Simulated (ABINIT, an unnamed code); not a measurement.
Two runs on CdF2 (Fm-3m).

Symmetry: Fm-3m, No. 225, cubic system. Conventional cell: a = 5.388 Å, b = 5.388 Å, c = 5.388 Å, α = 90.00°, β = 90.00°, γ = 90.00°. Nearest to Cd lie 8 F at 2.33 Å. Nearest to F lie 4 Cd at 2.33 Å. Farther neighbours and most contacts between anions are not listed.

```xyz
3
Lattice="0.0000 2.6940 2.6940 2.6940 0.0000 2.6940 2.6940 2.6940 0.0000" Properties=species:S:1:pos:R:3 pbc="T T T"
Cd    0.0000    0.0000    0.0000
F     1.3470    1.3470    1.3470
F     4.0410    4.0410    4.0410
```

The cell and positions come from the Crystallography Open Database and are kept as given unless a step says otherwise.

The first (ABINIT, G0W0 on PBE, norm-conserving files, 4×4×4 mesh, 64 bands, screening to 141.5 eV, Godby-Needs plasmon pole) moved the gap on the mesh from 3.12 eV to 5.34 eV.

**Question.** What gap does the second give (unnamed code, G0W0 on PBE, norm-conserving files, 4×4×4 mesh, 64 bands, screening to 141.5 eV, contour deformation)?

5.34 eV, that is −0.01 eV from the first. These two treatments agree here; that need not hold for other pole counts or grids.

In the G0W0 run levels were corrected at 2 k points alone, so a gap called «on the mesh» is the least over those, and an edge elsewhere would be missed.

The 4×4×4 mesh is coarse for this cell (its supercell is 15 Å along the shortest edge). The RPA ε∞ on it, from the PBE start, is 2.76; such meshes misread the long-range screening, most where the gap is narrow.

Measured cost of this study's runs, whether or not they are used above (PBE, CdF2, 3 atoms), on shared hosts:

| program | run | k-mesh | cutoff | bands | empty bands | screening cutoff | frequencies | hardware | wall time |
| --- | --- | --- | --- | --- | --- | --- | --- | --- | --- |
| unnamed code | G0W0 | 4×4×4 | 1278.9 eV | – | 47 | 141.5 eV | contour deformation | 4 threads of Arm Neoverse V2 | 3.4 s |

Each time is that of one step. Some steps read the files of earlier runs, which need not all be listed here.

[Paths, hosts, dates, memory and timing lines, banners, echoed tables and standing remarks are left out of the program output.]

[Logs are printed without paths, hosts, clocks, repeated set-up lines and the standing remarks that a program may print on its own settings, such as how far it seeks lower states.]

[Runs of the session that timed out or met a known fault of the program may be left out.]

[Hosts, paths, dates, database ids (printed as entryN), source tags and the programs' standing remarks are cut or masked in the printed files.]

[G0W0 gaps are taken among the corrected bands and points alone; a level outside them can change the order at an edge.]

[Where the unnamed code stands beside ABINIT at settings called matched, ABINIT's density can come from a denser mesh and the files from another edition; pairs whose starting gaps differed by over 0.03 eV were left out, so agreement reads better than it is.]
